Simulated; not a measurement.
Computed results, one entry a study.

CaSi2 (R-3m): phonons and vibrational spectra. It takes space group R-3m (No. 166, trigonal). Conventional cell: a = 3.809 Å, b = 3.809 Å, c = 15.669 Å, α = 90.00°, β = 90.00°, γ = 120.00°. Nearest to Ca lie 8 Si at 3.06 to 3.10 Å. Nearest to Si lie 3 Si at 2.40 Å and 4 Ca at 3.06 to 3.10 Å. Farther neighbours are not listed. The calculation used DFT PBEsol, scalar-relativistic, plane waves, PAW, with cutoff 420 eV, 15×15×15 k-mesh, Methfessel-Paxton occupations, smearing width 0.2 eV in one of its runs. The space group after relaxation (within 0.01 Å) is R-3m. The volume per atom is 21.9 Å³, the electronic character is no gap on this mesh and the highest optical mode at the zone centre (no LO-TO term) is 420 cm⁻¹. The lowest optical zone-centre mode is 170 cm⁻¹ and the imaginary modes at Γ (the only wavevector solved) are none. It took 3 runs, 2.5 min in all on 4 threads of Arm Neoverse V1, shared host (the runs of this entry). The structure is stable against zone-centre distortions, since no mode there is imaginary; other wavevectors were not solved, so zone-boundary instabilities are untested. The optical modes at Γ span 170 to 420 cm⁻¹. With no gap, or one that is small against the smearing, the frequencies hang on the k mesh and the smearing, most of all near Kohn anomalies. These are harmonic frequencies at zero temperature: anharmonic shifts, linewidths and thermal expansion are left out.

[Hosts, paths, dates, database ids (printed as entryN), source tags and the programs' standing remarks are cut or masked in the printed files.]
